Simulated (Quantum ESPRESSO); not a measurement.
**Monolayer MgCl2, strain +4 %: surface electronic structure**

The cell holds 3 atoms: 2 Cl and 1 Mg. Cell: a = 4.091 Å, b = 4.091 Å, c = 17.662 Å, α = 90.0°, β = 90.0°, γ = 90.0°. It derives from MgCl2. How the cell was made: sheets cut from a layered crystal; 1 sheet; biaxial strain (%): 4.; then relaxed. Regions: L1, 1 atom (1 Cl); L2, 1 atom (1 Mg); L3, 1 atom (1 Cl). Vacuum lies along c.

```xyz
3
Lattice="4.0908 0.0000 0.0000 0.0000 4.0908 0.0000 0.0000 0.0000 17.6619" Properties=species:S:1:pos:R:3
Cl    0.0000    2.0454   10.0438
Mg    2.0454    2.0454    8.8310
Cl    2.0454    0.0000    7.6182
```

* method: DFT, PBEsol, plane waves, ultrasoft GBRV pseudopotentials, scalar-relativistic
* program: Quantum ESPRESSO 7.5
* settings of one run: cutoff 544.2 eV, 6×6×1 k-mesh, fd occupations, smearing width 0.02 eV, gbrv-pbesol-1.5, 20 bands, photon energies (21.2, 150, 250, 1486.7, 5414.7) eV, gaussian fwhm 0.2 eV, lorentzian fwhm at zero 0.05 eV, sample temperature 300 K, light unpolarised, analyser angle 60 deg from the beam (unpolarised) or the polarisation (linear), emission gaussian fwhm 0.5 eV, emission angle 75 deg from the normal, DOS method Gaussian
* notes: The affinity uses the Kohn–Sham gap, which is too small, so the true affinity is lower and the true ionisation potential usually higher.
* ionisation potential: 8.01 eV
* electron affinity (Kohn–Sham): 2.83 eV

The valence top of monolayer MgCl2, strain +4 % lies 8.01 eV below the vacuum and the lowest empty level 2.83 eV. The gap on the path is indirect, from a point between M and Γ to Γ.

Measured cost of this study's runs, whether or not they are used above (MgCl2, 3 atoms, cutoff 544.2 eV), on shared hosts:

| program | run | level | k-mesh | hardware | wall time |
| --- | --- | --- | --- | --- | --- |
| Quantum ESPRESSO's pw.x | relaxation of atoms | PBEsol+D3(BJ) | 6×6×1 | 4 MPI ranks of Arm Neoverse V2 | 1.8 min |
| Quantum ESPRESSO's pw.x | SCF | PBEsol | 6×6×1 | 4 MPI ranks of Arm Neoverse V2 | 19 s |
| Quantum ESPRESSO's pp.x and average.x | post-processing | PBEsol | 6×6×1 | 1 thread of Arm Neoverse V2 | 2.1 s |
| Quantum ESPRESSO's projwfc.x | projections | PBEsol | 6×6×1 | 4 MPI ranks of Arm Neoverse V2 | 1 s |
| Quantum ESPRESSO's pw.x | bands at fixed density | PBEsol | – | 4 MPI ranks of Arm Neoverse V2 | 31 s |

Each time is that of one step. Some steps read the files of earlier runs, which need not all be listed here.

[Logs are printed without paths, hosts, clocks, repeated set-up lines and the standing remarks that a program may print on its own settings, such as how far it seeks lower states.]

[Hosts, paths, dates, database ids (printed as entryN), source tags and the programs' standing remarks are cut or masked in the printed files.]

[Maps of the electrostatic potential energy from the unnamed code leave out the sawtooth potential of an applied field or a dipole correction, so their vacuum need not be flat; work functions include it.]
